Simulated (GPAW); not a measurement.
# MoS2 (2H monolayer): G0W0 with GPAW, start to end

How does a plane-wave GW calculation on MoS2 (2H monolayer) run from the first input to the gap?

Method: PBE and many-body steps on it, plane waves, in GPAW 26.7.0.

**The experiments to reproduce.**

- Gap 2.7 ± 0.01 eV: quasiparticle gap at K, electron density 1.8e12 cm-2; photoluminescence excitation spectroscopy; 80 K; monolayer on SiO2/Si (“Optically discriminating carrier-induced quasiparticle band gap and exciton energy renormalization in monolayer MoS2”, 2017, arxiv:1712.00820).

- Gap 2.33 eV: quasiparticle gap onset from absorbance critical point analysis; optical absorbance, critical point analysis; 300 K; monolayer (exfoliated monolayer on hBN) on hBN (“Impact of intrinsic and extrinsic imperfections on the electronic and optical properties of MoS2”, 2019, arxiv:1905.01242).

- Gap 1.88 eV: direct optical gap from band-edge PL peak; photoluminescence; monolayer (exfoliated monolayer on Pt/Cr/SiO2/Si) (“Mechanically Modulated Tunneling Resistance in Monolayer MoS2”, 2013, arxiv:1311.3608).

- Gap 1.85 eV: optical gap, A exciton peak from PL; photoluminescence, 532 nm; monolayer (CVD-grown monolayer sheet) (“Enhanced Performance of a Monolayer MoS2/WSe2 Heterojunction as a Photoelectrochemical Cathode”, 2018, pmc:6199106).

- Gap 2 eV: quasiparticle gap from STS, about 4 nm away from grain boundary; scanning tunnelling spectroscopy; 300 K; monolayer on HOPG (“Evolution of Metastable Defects and Its Effect on the Electronic Properties of MoS2 Films”, 2018, pmc:5928116).

This is a selection; 32 further reports are not listed.

This is a report of a sequence of runs, with most program output left out.

### Step 1. The starting structure

The cell holds 3 atoms: 1 Mo and 2 S. Cell: a = 3.468 Å, b = 3.468 Å, c = 14.400 Å, α = 90.0°, β = 90.0°, γ = 120.0°. Vacuum lies along c.

The start is a generated structure, not a measured one.

### Step 2. Relaxation

This step: GPAW 26.7.0; DFT, PBE, plane waves, PAW.

A relaxation at this level of theory: leftover forces would pass straight into the levels.

run.py

```python
import json
import numpy as np
from gpaw.mpi import world
from ase import Atoms
from ase.constraints import FixSymmetry
from ase.filters import FrechetCellFilter
from ase.optimize import BFGS
from gpaw import GPAW, PW, FermiDirac

atoms = Atoms(['Mo', 'S', 'S'],
    cell=[[3.4681845800, 0.0000000000, 0.0000000000],
      [-1.7340922900, 3.0035359513, 0.0000000000],
      [0.0000000000, 0.0000000000, 14.4000000000]],
    scaled_positions=[[0.3333333333, 0.6666666667, 0.5000000000],
      [0.6666666667, 0.3333333333, 0.6175784361],
      [0.6666666667, 0.3333333333, 0.3824215639]],
    pbc=(True, True, False))
atoms.set_constraint(FixSymmetry(atoms))
atoms.calc = GPAW(mode=PW(550),
    xc='PBE',
    kpts={'size': (9, 9, 1), 'gamma': True},
    occupations=FermiDirac(0.02),
    convergence={'density': 1e-5},
    txt='relax.txt')
steps = []
opt = BFGS(FrechetCellFilter(atoms, mask=[1, 1, 0, 0, 0, 1]), logfile='bfgs.log')
opt.attach(lambda: steps.append([atoms.get_potential_energy(), atoms.cell[:], atoms.positions.copy(), atoms.get_forces()]))
converged = opt.run(fmax=0.03, steps=50)
res = {'converged': bool(converged), 'steps': steps, 'cell': atoms.cell[:], 'frac': atoms.get_scaled_positions()}

if world.rank == 0:
    with open('result.json', 'w') as f:
        json.dump(res, f, default=lambda x: x.tolist())
```

Command:

```console
$ mpirun -n 16 gpaw python run.py
```

Elapsed: 26 s, on 16 MPI ranks of Arm Neoverse V2, shared host; peak memory 3 GiB.

The steps of the relaxation:

```
step  energy less that of the first step (eV)  largest force (eV/Å)
   1                                   0.0000                2.7141
   2                                  -0.4124                2.2397
   3                                  -1.0864                1.6984
   4                                  -1.1790                0.0816
   5                                  -1.1942                0.3062
   6                                  -1.2084                0.4046
   7                                  -1.2192                0.2899
   8                                  -1.2234                0.0856
   9                                  -1.2239                0.0085
```

The atoms that moved most (Å):

```
atom     dx     dy      dz  length
  S3  0.000  0.000   0.130   0.130
  S2  0.000  0.000  -0.130   0.130
```

The relaxed structure:

```cif
data_structure
_symmetry_space_group_name_H-M 'P 1'
_symmetry_Int_Tables_number 1
_cell_length_a 3.1826
_cell_length_b 3.1826
_cell_length_c 14.4000
_cell_angle_alpha 90.000
_cell_angle_beta 90.000
_cell_angle_gamma 120.000
_cell_volume 126.31
loop_
_atom_site_label
_atom_site_type_symbol
_atom_site_fract_x
_atom_site_fract_y
_atom_site_fract_z
_atom_site_occupancy
Mo1 Mo 0.33333 0.66667 0.50000 1
S2 S 0.66667 0.33333 0.60857 1
S3 S 0.66667 0.33333 0.39143 1
```

### Step 3. Ground state

The ground-state density comes first.

run.py

```python
import json
import numpy as np
from gpaw.mpi import world
from ase import Atoms
from gpaw import GPAW, PW, FermiDirac

atoms = Atoms(['Mo', 'S', 'S'],
    cell=[[3.1825805917, 0.0000000000, 0.0000000000],
      [-1.5912902959, 2.7561956420, 0.0000000000],
      [0.0000000000, 0.0000000000, 14.4000000000]],
    scaled_positions=[[0.3333333333, 0.6666666667, 0.5000000000],
      [0.6666666667, 0.3333333333, 0.6085687453],
      [0.6666666667, 0.3333333333, 0.3914312547]],
    pbc=(True, True, False))
calc = GPAW(mode=PW(450),
    xc='PBE',
    kpts={'size': (12, 12, 1), 'gamma': True},
    occupations=FermiDirac(0.001),
    nbands=-7,
    convergence={'density': 1e-6, 'bands': -3},
    maxiter=100,
    txt='gs.txt')
atoms.calc = calc
res = {'energy': atoms.get_potential_energy()}
kpts = calc.get_ibz_k_points()
res['kpts'] = kpts
res['eigenvalues'] = [calc.get_eigenvalues(kpt=k) for k in range(len(kpts))]
res['n_electrons'] = calc.get_number_of_electrons()
calc.write('gs.gpw')

if world.rank == 0:
    with open('result.json', 'w') as f:
        json.dump(res, f, default=lambda x: x.tolist())
```

Command:

```console
$ mpirun -n 16 gpaw python run.py
```

Elapsed: 5.2 s, on 16 MPI ranks; peak memory 2.3 GiB; 76 s of CPU time.

Numbers from this step:

| Quantity | Value |
| --- | --- |
| total energy | -22.10 eV |
| gap | 1.655 eV |
| k of the valence top | 0, 0, 0 |
| k of the conduction bottom | 0.3333, 0.3333, 0 |
| least direct gap | 1.666 eV |

The gap is indirect, with the least direct gap 0.011 eV higher.

### Step 4. Bands along the symmetry lines

The cheap functional maps the bands first; the places of the edges decide which points the dearer methods must see.

run.py

```python
import json
import numpy as np
from gpaw.mpi import world
from gpaw import GPAW

path = [[0.000000, 0.000000, 0.000000],
    [0.062500, 0.000000, 0.000000],
    [0.125000, 0.000000, 0.000000],
    [0.187500, 0.000000, 0.000000],
    [0.250000, 0.000000, 0.000000],
    [0.312500, 0.000000, 0.000000],
    [0.375000, 0.000000, 0.000000],
    [0.437500, 0.000000, 0.000000],
    [0.500000, 0.000000, 0.000000],
    [0.479167, 0.041667, 0.000000],
    [0.458333, 0.083333, 0.000000],
    [0.437500, 0.125000, 0.000000],
    [0.416667, 0.166667, 0.000000],
    [0.395833, 0.208333, 0.000000],
    [0.375000, 0.250000, 0.000000],
    [0.354167, 0.291667, 0.000000],
    [0.333333, 0.333333, 0.000000],
    [0.291667, 0.291667, 0.000000],
    [0.250000, 0.250000, 0.000000],
    [0.208333, 0.208333, 0.000000],
    [0.166667, 0.166667, 0.000000],
    [0.125000, 0.125000, 0.000000],
    [0.083333, 0.083333, 0.000000],
    [0.041667, 0.041667, 0.000000],
    [0.000000, 0.000000, 0.000000]]
calc = GPAW('gs.gpw').fixed_density(kpts=path,
    symmetry='off',
    nbands=23,
    convergence={'bands': 19},
    txt='bands.txt')
res = {}
kpts = calc.get_ibz_k_points()
res['kpts'] = kpts
res['eigenvalues'] = [calc.get_eigenvalues(kpt=k) for k in range(len(kpts))]
res['n_electrons'] = calc.get_number_of_electrons()

if world.rank == 0:
    with open('result.json', 'w') as f:
        json.dump(res, f, default=lambda x: x.tolist())
```

Command:

```console
$ mpirun -n 16 gpaw python run.py
```

Elapsed: 4.8 s, on 16 MPI ranks; peak memory 2.7 GiB.

Numbers from this step:

```yaml
gap: 1.655 eV
k_of_the_valence_top: 0, 0, 0
k_of_the_conduction_bottom: 0.3333, 0.3333, 0
least_direct_gap: 1.666 eV
```

The gap is 1.655 eV, as in the run before at this level.

The electronic bands at the labelled points (eV, zero at the top of the highest filled band):

```
  point  band 10  band 11  band 12  band 13  band 14  band 15  band 16  band 17
      Γ    -1.76    -1.47    -1.47     0.00     2.76     2.76     3.00     3.00
halfway    -2.44    -1.76    -1.31    -0.71     2.16     2.35     2.89     3.76
      M    -3.12    -1.85    -0.96    -0.62     2.22     2.73     3.85     4.29
halfway    -3.10    -2.33    -1.86    -0.31     2.11     3.01     3.49     4.37
      K    -3.52    -2.86    -2.12    -0.01     1.65     3.05     3.51     4.83
halfway    -3.14    -1.95    -1.03    -0.77     1.93     2.46     2.66     4.15
      Γ    -1.76    -1.47    -1.47     0.00     2.76     2.76     3.00     3.00
```

### Step 5. Empty states on the mesh, 12×12×1 mesh, 296 bands

The sums over transitions need many empty states on a uniform mesh; this step solves for them.

run.py

```python
import json
import numpy as np
from gpaw.mpi import world
from gpaw import GPAW

calc = GPAW('gs.gpw').fixed_density(kpts={'size': (12, 12, 1), 'gamma': True},
    parallel={'domain': 1, 'band': 1},
    txt='nscf.txt')
calc.diagonalize_full_hamiltonian(nbands=296)
calc.write('full.gpw', mode='all')
res = {}
kpts = calc.get_ibz_k_points()
res['kpts'] = kpts
res['eigenvalues'] = [calc.get_eigenvalues(kpt=k) for k in range(len(kpts))]
res['n_electrons'] = calc.get_number_of_electrons()

if world.rank == 0:
    with open('result.json', 'w') as f:
        json.dump(res, f, default=lambda x: x.tolist())
```

Command:

```console
$ mpirun -n 16 gpaw python run.py
```

Run time: 54 s. Hardware: 16 MPI ranks; peak memory 10 GiB.

This step gave:

| Quantity | Value |
| --- | --- |
| gap | 1.655 eV |
| k of the valence top | 0, 0, 0 |
| k of the conduction bottom | 0.3333, 0.3333, 0 |
| least direct gap | 1.666 eV |
| k points computed | 19 |
| lowest point of the top converged band, above the valence top | 94.5214 eV |

On this mesh the gap is 1.655 eV.

### Step 6. Screening and self-energy, 12×12×1 mesh, 133 bands, screening to 60 eV

Now the one-shot GW correction: screening in the RPA, then the self-energy of the levels asked for.

This step: G0W0 on PBE, plane waves, PAW.

run.py

```python
import json
import numpy as np
from gpaw.mpi import world
from gpaw.response.g0w0 import G0W0

gw = G0W0('full.gpw',
    filename='gw',
    kpts=[0, 9],
    bands=(11, 15),
    ecut=60,
    nbands=133,
    truncation='2D',
    integrate_gamma='sphere',
    q0_correction=True,
    frequencies={'type': 'nonlinear', 'domega0': 0.15, 'omega2': 15.0},
    eta=0.1,
    nblocksmax=True)
gw.calculate()
res = {mode: {k: v for k, v in r.items() if k != 'sigma_eskwn'}
       for mode, r in gw.all_results.items()}

if world.rank == 0:
    with open('result.json', 'w') as f:
        json.dump(res, f, default=lambda x: x.tolist())
```

Command:

```console
$ mpirun -n 16 gpaw python run.py
```

Run time: 1.8 min. Hardware: 16 MPI ranks; peak memory 5 GiB.

Numbers from this step:

| Item | Value |
| --- | --- |
| G0W0 gap on the points computed | 2.594 eV |
| least direct G0W0 gap on the computed points | 2.594 eV |
| Z at the valence top | 0.7301 |
| Z at the conduction bottom | 0.7295 |
| starting gap on the mesh | 1.655 eV |
| k of the valence top | 0.3333, 0.3333, 0 |
| k of the conduction bottom | 0.3333, 0.3333, 0 |

The gap on the mesh goes from 1.65 eV to 2.59 eV, a correction of +0.94 eV.

Limits: finite bands, cutoff and mesh; no spin-orbit coupling. v1 is the top filled band, c1 the lowest empty one. The levels before and after the correction (eV, zero at the valence-band top of each column):

```
           conduction bottom  valence top
Kohn-Sham               1.65         0.00
     G0W0               2.59         0.00
```

```
                        level  energy (eV)
Kohn-Sham  (0.333 0.333 0) v2       -2.121
Kohn-Sham  (0.333 0.333 0) v1       -0.011
Kohn-Sham  (0.333 0.333 0) c1        1.655
Kohn-Sham  (0.333 0.333 0) c2        3.053
     G0W0  (0.333 0.333 0) v2       -2.602
     G0W0  (0.333 0.333 0) v1        0.000
     G0W0  (0.333 0.333 0) c1        2.594
     G0W0  (0.333 0.333 0) c2        3.902
```

### Step 7. Where the time went

Times are wall times on 16 MPI ranks of Arm Neoverse V2, shared host, good to a factor of about two.

```
                          step     time  share  memory (GiB)
                    relaxation     26 s   13 %           3.0
                  ground state    5.2 s    3 %           2.3
bands along the symmetry lines    4.8 s    2 %           2.7
      empty states on the mesh     54 s   27 %            10
     screening and self-energy  1.8 min   55 %           5.0
```

### Step 8. What came out

| Property | Result |
| --- | --- |
| PBE gap | 1.65 eV, indirect (only 11 meV under the direct gap) |
| G0W0 gap on the mesh | 2.59 eV |
| GW settings | 12×12×1 mesh, 133 bands, screening to 60 eV, full frequency, Hilbert transform |
| known limits | not at the basis limit; no spin-orbit coupling |

In words: G0W0 moves the gap on the mesh from 1.65 eV to 2.59 eV (+0.94 eV), with Z of 0.73 and 0.73 at the edges. Only 2 of the mesh's irreducible points were corrected, so a valley elsewhere could overtake. The dearest step here is «screening and self-energy». Against experiment, by G0W0@PBE: the gap of 2.59 eV lies −0.11 eV from the measured 2.7 ± 0.01 eV (electronic, 80 K, on SiO2/Si, 2017); the gap of 2.59 eV lies +0.26 eV from the measured 2.33 eV (electronic, 300 K, on hBN, 2019); the direct gap of 2.59 eV lies +0.71 eV from the measured 1.88 eV (exciton, 2013); the direct gap of 2.59 eV lies +0.74 eV from the measured 1.85 eV (exciton, 2018); the gap of 2.59 eV lies +0.59 eV from the measured 2 eV (electronic, 300 K, on HOPG, 2018). An exciton line or allowed optical edge lies below the quasiparticle gap by the binding energy; a forbidden edge can push the onset above it. The computed sheet is free-standing; a substrate or cover screens it further and lowers both gap and binding, while the exciton line moves little. The calculation has static nuclei and no excitons; a measured gap holds zero-point and thermal motion, which mostly lowers it. Bands and cutoff are finite, so the gap is not at the basis limit. The miss can reach some tenths of an eV and take either sign; the mesh is an error of its own. These stock PAW sets were not made for GW. In the G0W0 run levels were corrected at 2 k points alone, so a gap called «on the mesh» is the least over those, and an edge elsewhere would be missed. The many-body steps are scalar-relativistic: spin-orbit coupling is not in them.

[Paths, hosts, dates, memory and timing lines, banners, echoed tables and standing remarks are left out of the program output.]

[Logs are printed without paths, hosts, clocks, repeated set-up lines and the standing remarks that a program may print on its own settings, such as how far it seeks lower states.]

[Runs of the session that timed out or met a known fault of the program may be left out.]

[Hosts, paths, dates, database ids (printed as entryN), source tags and the programs' standing remarks are cut or masked in the printed files.]
